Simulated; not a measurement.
# Angle-resolved view of monolayer CaHI, part 3 of 4

Aim: the bands that angle-resolved photoemission would see on monolayer CaHI, and the vacuum level.

DFT, PBEsol, plane-wave PAW, default files, scalar-relativistic (the session's first sound run).

So far, gap on the k-mesh (eV): step 3 (relaxing the atoms) 3.74; step 4 (bands by layer) 3.74.

### 5. With spin–orbit coupling

This step: DFT, PBEsol, plane-wave PAW, default files, with spin-orbit coupling.

Spin–orbit coupling splits and shifts levels of heavy atoms, so the bands are solved again with spinors.

Contents of input.yaml:

```yaml
crystal:
  lattice:
    - [3.9178662575, 0.0, 0.0]
    - [0.0, 3.9178662575, 0.0]
    - [0.0, 0.0, 20.81165]
  atoms:
    - { symbol: I, position: [0.5, 0.0, 0.6315137846] }
    - { symbol: Ca, position: [0.0, 0.5, 0.5568019198] }
    - { symbol: H, position: [0.5, 0.5, 0.5] }
    - { symbol: H, position: [0.0, 0.0, 0.5] }
    - { symbol: Ca, position: [0.5, 0.0, 0.4431980802] }
    - { symbol: I, position: [0.0, 0.5, 0.3684862154] }
kpoints:
  mp_grid: { grid: [8, 8, 1] }
  band_path:
    path: [[0.5, 0.5, 0.0], [0.0, 0.0, 0.0], [0.5, 0.0, 0.0], [0.5, 0.5, 0.0]]
    npoints: 20
scf:
  occupations: { method: fermi_dirac, width: 0.02 }
  n_extra_bands: 16
hamiltonian:
  xc: pbesol
  pseudopotentials: { kind: paw_fr }
output:
  forces: true
  write_potential: true
  volumetric_format: []
  fatbands: true
magnetization:
  noncollinear: true
  spin_orbit: true
```

Started as:

```sh
$ dft run input.yaml --threads 2 --pin off --max-ram 4096MiB --backend cpu --events-out ev --progress --plain --runs-dir out
```

Numbers of over 12 decimals in the logs are rounded to 6 here.

What it wrote:

```text
[...]
non-collinear run that drives no moment, with spin-orbit: no starting moment large enough to seed its density (crystal.atoms[].spin), no starting occupations that ask for one, no magnetisation constraint and no magnetic field, so the semilocal B_xc is pinned to zero
Crystal: 6 atoms, lattice volume = 319.452 Å³
Basis set: ecut = 420 eV, 6285 PW (Γ), exchange–correlation on 54×54×288 points (8 copies of the dense FFT grid, shifted against one another)
Bands: 72, of which v1, the nominal top of the filled ones, is band 56 counted from 1 (55 counted from 0)
Symmetry: 16 space group operations + 16 with time reversal
[...]
k-points: 15 of 64
Projection manifold: j_resolved (fully-relativistic pseudo-atomic orbitals)
[...]
SCF iter   1: F=—  HF=-18497.553975 eV  |F-HF|=—  |Δ(HF+E_count)|=         —  Δρ=2.55e-2  dr2=5.22e0  dr2_m=0.00e0 (ungated)  ethr=3.10e-3  |M|=0.00e0 ∫|m|=0.00e0 μB  |m|>n=0.0e0 m-floor=0.0e0 τ_xc=0.0e0  β_m=0.30  ⟨swp⟩=12.9  Hψ=3481  notcnv=0  defer=24
[...]
spin=Noncollinear: Resta preconditioning applied to the charge; magnetization (m_x, m_y, m_z) channels mix plain (no charge-response kernel on spin).
SCF iter   2: F=—  HF=-18496.523990 eV  |F-HF|=—  |Δ(HF+E_count)|=    1.03e0  Δρ=1.55e-2  dr2=1.19e0  dr2_m=0.00e0 (ungated)  ethr=3.10e-3  |M|=0.00e0 ∫|m|=0.00e0 μB  |m|>n=0.0e0 m-floor=0.0e0 τ_xc=0.0e0  β_m=0.43  ⟨swp⟩=3.0  Hψ=822  notcnv=0  defer=144
[...]
SCF iter   8: F=-18496.188786 eV  HF=-18496.188786 eV  |F-HF|=5.96e-9  |Δ(HF+E_count)|=   9.00e-7  Δρ=3.78e-6  dr2=5.29e-8  dr2_m=0.00e0 (ungated)  ethr=1.79e-10  |M|=0.00e0 ∫|m|=0.00e0 μB  |m|>n=0.0e0 m-floor=0.0e0 τ_xc=0.0e0  ⟨swp⟩=23.9  Hψ=5508  notcnv=0
SCF 1 converged in 8 iterations: F = -18496.188786 eV  dr2 = 5.29e-8
[...]
SCF converged after 8 iterations
Magnetization: |M| = 0.0000 μB,  M = (+0.0000, +0.0000, +0.0000) μB
Absolute magnetization: 0.0000 μB (∫|m|)
  site 0: m = (+0.0000, +0.0000, +0.0000) μB, |m| = 0.0000 μB  (R = 1.31 Å)
  site 1: m = (+0.0000, +0.0000, +0.0000) μB, |m| = 0.0000 μB  (R = 0.94 Å)
  site 2: m = (+0.0000, +0.0000, +0.0000) μB, |m| = 0.0000 μB  (R = 0.94 Å)
  site 3: m = (+0.0000, +0.0000, +0.0000) μB, |m| = 0.0000 μB  (R = 0.94 Å)
  site 4: m = (+0.0000, +0.0000, +0.0000) μB, |m| = 0.0000 μB  (R = 0.94 Å)
  site 5: m = (+0.0000, +0.0000, +0.0000) μB, |m| = 0.0000 μB  (R = 1.31 Å)
Free energy (F): -18496.188786 eV
[...]
Internal energy: -18496.188786 eV  (E = F + TS)
E sigma→0 (E₀):  -18496.188786 eV
Fermi energy:    0.645760 eV
[...]
--- Forces (eV/Å), atoms counted from 1 ---
  atom   1  I      0.00000000     0.00000000     0.09704240
  atom   2  Ca    -0.00000000     0.00000000     0.03439959
  atom   3  H      0.00000000     0.00000000    -0.00000000
  atom   4  H      0.00000000     0.00000000     0.00000000
  atom   5  Ca    -0.00000000     0.00000000    -0.03439959
  atom   6  I      0.00000000     0.00000000    -0.09704240
  max |Σ_I F_I| component: 1.39e-17 eV/Å
--- Band table (eV; the first three rows and the last of 15) ---
  k-point 0: bands = [... 52 lower, -1.1851, -1.1851, -1.1522, -1.1522, 2.4036, 2.4036, 3.0257, 3.0257, ... 12 higher]
  k-point 1: bands = [... 52 lower, -1.3144, -1.3144, -1.1719, -1.1719, 2.6639, 2.6639, 2.9486, 2.9486, ... 12 higher]
  k-point 2: bands = [... 52 lower, -1.3559, -1.3559, -1.1573, -1.1573, 2.7961, 2.7961, 2.9538, 2.9538, ... 12 higher]
  k-point 14: bands = [... 52 lower, -2.3390, -2.3390, -2.3390, -2.3390, 2.5653, 2.5653, 2.5653, 2.5653, ... 12 higher]
```

Elapsed: 4.5 min, on 2 threads of Arm Neoverse V2, shared host; peak memory 1.7 GiB.

This step gave:

```
free energy                                                         : -18496.1888 eV
Fermi energy                                                        : 0.6458 eV
gap on the k-mesh                                                   : 3.556 eV
gap on the path                                                     : 3.556 eV
least direct gap on the path                                        : 3.556 eV
valence top on path                                                 : 0 eV
ionisation potential, upper face                                    : 6.248 eV
upper vacuum level less the lowest empty level (Kohn–Sham affinity) : 2.693 eV
ionisation potential, lower face                                    : 6.248 eV
```

Electronic bands along the path, in eV, zero at the valence-band maximum; v1 is the highest filled band, c1 the lowest empty one:

```
  point     v4     v3     v2     v1
      M  -1.19  -1.19  -1.19  -1.19
halfway  -0.94  -0.94  -0.34  -0.34
      Γ  -0.03  -0.03   0.00   0.00
halfway  -0.20  -0.20  -0.01  -0.01
      X  -0.07  -0.07  -0.07  -0.07
halfway  -0.86  -0.86  -0.69  -0.69
      M  -1.19  -1.19  -1.19  -1.19
```

Side by side:

```csv
quantity,this run,base run,difference
"ionisation potential, upper face (eV)",6.2485,6.4435,-0.195
upper vacuum level less the lowest empty level (Kohn–Sham affinity) (eV),2.6927,2.6991,-0.00640
gap on the k-mesh (eV),3.5558,3.7444,-0.189
```

One result that differs is the gap on the k-mesh, 3.56 eV against 3.74 eV.

### 6. Core holes

This step: DFT, PBEsol, plane-wave PAW, default files, scalar-relativistic.

System of this step: CaHI. The cell holds 24 atoms: 8 I, 8 Ca and 8 H. Its edges and angles: a = 7.836 Å, b = 7.836 Å, c = 20.812 Å, α = 90.0°, β = 90.0°, γ = 90.0°. It derives from CaHI. How the cell was made: sheets cut from a layered crystal; 1 sheet. Regions: L1, 4 atoms (4 I); L2, 4 atoms (4 Ca); L3, 8 atoms (8 H); rest, 8 atoms (4 Ca and 4 I). Vacuum lies along c.

One site of each element is chosen, so the run gives levels and no shifts between sites. Each chosen atom gets a core hole in a self-consistent pass of its own, in a cell repeated 2×2×1 to part the hole from its images.

Contents of input.yaml:

```yaml
crystal:
  lattice:
    - [7.8357325149, 0.0, 0.0]
    - [0.0, 7.8357325149, 0.0]
    - [0.0, 0.0, 20.81165]
  atoms:
    - { symbol: I, position: [0.25, 0.0, 0.6315137846] }
    - { symbol: I, position: [0.25, 0.5, 0.6315137846] }
    - { symbol: I, position: [0.75, 0.0, 0.6315137846] }
    - { symbol: I, position: [0.75, 0.5, 0.6315137846] }
    - { symbol: Ca, position: [0.0, 0.25, 0.5568019198] }
    - { symbol: Ca, position: [0.0, 0.75, 0.5568019198] }
    - { symbol: Ca, position: [0.5, 0.25, 0.5568019198] }
    - { symbol: Ca, position: [0.5, 0.75, 0.5568019198] }
    - { symbol: H, position: [0.25, 0.25, 0.5] }
    - { symbol: H, position: [0.25, 0.75, 0.5] }
    - { symbol: H, position: [0.75, 0.25, 0.5] }
    - { symbol: H, position: [0.75, 0.75, 0.5] }
    - { symbol: H, position: [0.0, 0.0, 0.5] }
    - { symbol: H, position: [0.0, 0.5, 0.5] }
    - { symbol: H, position: [0.5, 0.0, 0.5] }
    - { symbol: H, position: [0.5, 0.5, 0.5] }
    - { symbol: Ca, position: [0.25, 0.0, 0.4431980802] }
    - { symbol: Ca, position: [0.25, 0.5, 0.4431980802] }
    - { symbol: Ca, position: [0.75, 0.0, 0.4431980802] }
    - { symbol: Ca, position: [0.75, 0.5, 0.4431980802] }
    - { symbol: I, position: [0.0, 0.25, 0.3684862154] }
    - { symbol: I, position: [0.0, 0.75, 0.3684862154] }
    - { symbol: I, position: [0.5, 0.25, 0.3684862154] }
    - { symbol: I, position: [0.5, 0.75, 0.3684862154] }
kpoints:
  mp_grid: { grid: [4, 4, 1] }
scf:
  occupations: { method: fermi_dirac, width: 0.02 }
  n_extra_bands: 8
hamiltonian:
  xc: pbesol
  pseudopotentials: { kind: paw }
output:
  forces: true
  write_potential: true
  volumetric_format: []
  core_levels:
    shells: { I: "3d", Ca: "2p" }
    counted_from: conduction_bottom
    add_spin: false
```

What it wrote:

```text
[...]
Crystal: 24 atoms, lattice volume = 1277.808 Å³
Basis set: ecut = 420 eV, 25013 PW (Γ), exchange–correlation on 108×108×288 points (8 copies of the dense FFT grid, shifted against one another)
Bands: 120, of which v1, the nominal top of the filled ones, is band 112 counted from 1 (111 counted from 0)
Symmetry: 64 space group operations
[...]
k-points: 6 of 16
[...]
SCF iter   1: F=—  HF=-73960.773963 eV  |F-HF|=—  |Δ(HF+E_count)|=         —  Δρ=2.96e-3  dr2=1.07e-1  ethr=1.77e-3  ⟨swp⟩=15.7  Hψ=4953  notcnv=0
[...]
SCF iter   8: F=-73960.755992 eV  HF=-73960.755992 eV  |F-HF|=7.95e-9  |Δ(HF+E_count)|=   4.73e-8  Δρ=3.46e-7  dr2=2.50e-9  ethr=4.46e-11  ⟨swp⟩=16.3  Hψ=6245  notcnv=0
SCF 1 converged in 8 iterations: F = -73960.755992 eV  dr2 = 2.50e-9
[...]
── core hole 1/2: 3d of I 0 ──
── 3d of I 0: 621.512 eV over the cell without the hole, in 15 iterations ──
── core hole 2/2: 2p of Ca 4 ──
── 2p of Ca 4: 345.835 eV over the cell without the hole, in 19 iterations ──
SCF converged after 8 iterations
Free energy (F): -73960.755992 eV
[...]
Internal energy: -73960.755992 eV  (E = F + TS)
E sigma→0 (E₀):  -73960.755992 eV
Fermi energy:    0.548302 eV
[...]
--- Forces (eV/Å), atoms counted from 1 ---
  atom   1  I      0.00000000     0.00000000     0.08962700
  atom   2  I      0.00000000     0.00000000     0.08962700
  atom   3  I      0.00000000    -0.00000000     0.08962700
  atom   4  I      0.00000000     0.00000000     0.08962700
  atom   5  Ca    -0.00000000    -0.00000000     0.04150553
  atom   6  Ca    -0.00000000     0.00000000     0.04150553
  atom   7  Ca    -0.00000000     0.00000000     0.04150553
  atom   8  Ca    -0.00000000    -0.00000000     0.04150553
  atom   9  H      0.00000000    -0.00000000    -0.00000000
  atom  10  H     -0.00000000     0.00000000     0.00000000
  atom  11  H      0.00000000    -0.00000000     0.00000000
  atom  12  H      0.00000000    -0.00000000    -0.00000000
  atom  13  H      0.00000000     0.00000000     0.00000000
  atom  14  H      0.00000000    -0.00000000     0.00000000
  atom  15  H     -0.00000000    -0.00000000    -0.00000000
  atom  16  H      0.00000000    -0.00000000    -0.00000000
  atom  17  Ca     0.00000000     0.00000000    -0.04150553
  atom  18  Ca     0.00000000    -0.00000000    -0.04150553
  atom  19  Ca     0.00000000    -0.00000000    -0.04150553
  atom  20  Ca     0.00000000    -0.00000000    -0.04150553
  atom  21  I      0.00000000    -0.00000000    -0.08962700
  atom  22  I      0.00000000     0.00000000    -0.08962700
  atom  23  I      0.00000000     0.00000000    -0.08962700
  atom  24  I      0.00000000    -0.00000000    -0.08962700
  max |Σ_I F_I| component: 1.11e-16 eV/Å
--- Band table (eV; the first three rows and the last of 6) ---
  k-point 0: bands = [... 108 lower, -1.3449, -1.3449, -1.3449, -1.3449, 2.3995, 2.5645, 2.5645, 2.9411, ... 4 higher]
  k-point 1: bands = [... 108 lower, -1.4658, -1.4632, -1.3823, -1.3523, 2.6610, 2.7676, 2.7676, 2.8292, ... 4 higher]
  k-point 2: bands = [... 108 lower, -1.4437, -1.4437, -1.4038, -1.4038, 2.7926, 2.7926, 2.9493, 2.9493, ... 4 higher]
  k-point 5: bands = [... 108 lower, -1.5713, -1.5713, -1.5713, -1.5713, 2.9104, 2.9104, 2.9104, 2.9104, ... 4 higher]
--- Core levels from the conduction bottom, as differences alone (as output.core_levels.counted_from types it; a hole's nearest image at 7.8 Å) ---
  the holes have no spin, as output.core_levels.add_spin types it
  atom         alike  shell      binding/eV   shift/eV difference/eV images/eV   SCF
  I 0              8     3d               –     +0.000       621.512         –    15
  Ca 4             8     2p               –     +0.000       345.835         –    19
  the dataset of I with a 3d hole: scattering error 0.001 eV; free atom: scalar-relativistic, large and small components
  the two lines of I's 3d: 3d3/2 +6.869 eV and 3d5/2 -4.580 eV off its levels, 2 : 3 in strength
  the dataset of Ca with a 2p hole: scattering error 0.001 eV (0.002 eV in the local channel); free atom: scalar-relativistic, large and small components
  the two lines of Ca's 2p: 2p1/2 +2.382 eV and 2p3/2 -1.191 eV off its levels, 1 : 2 in strength
```

The job ended after 3.4 min (2 threads; peak memory 2.3 GiB).

Numbers from this step:

- free energy: -73960.7560 eV
- Fermi energy: 0.5483 eV
- symmetry operations: 64
- gap on the k-mesh: 3.744 eV
- ionisation potential, upper face: 6.444 eV
- upper vacuum level less the lowest empty level (Kohn–Sham affinity): 2.699 eV
- ionisation potential, lower face: 6.444 eV

Each level is the free energy with the hole less that without it. The electron stays in the lowest empty state, so these are excitation energies, not binding energies. The hole's nearest image is 7.8 Å away, and the holes carry no spin, so absolute levels are rough.

```csv
atom,region,shell,level (eV),shift (eV),j lines (eV),doubts
I1,layer 1,3d,621.51,-,628.38 / 616.93,-
Ca5,layer 2,2p,345.83,-,348.22 / 344.64,-
```

Levels of p, d and f shells are means over their two j lines, weighted by degeneracy; the splitting comes from the atom's own solve. 

(Part 3 of 4 ends here.)

[Logs are printed without paths, hosts, clocks, repeated set-up lines and the standing remarks that a program may print on its own settings, such as how far it seeks lower states.]

[Hosts, paths, dates, database ids (printed as entryN), source tags and the programs' standing remarks are cut or masked in the printed files.]

[Maps of the electrostatic potential energy from the program leave out the sawtooth potential of an applied field or a dipole correction, so their vacuum need not be flat; work functions include it.]
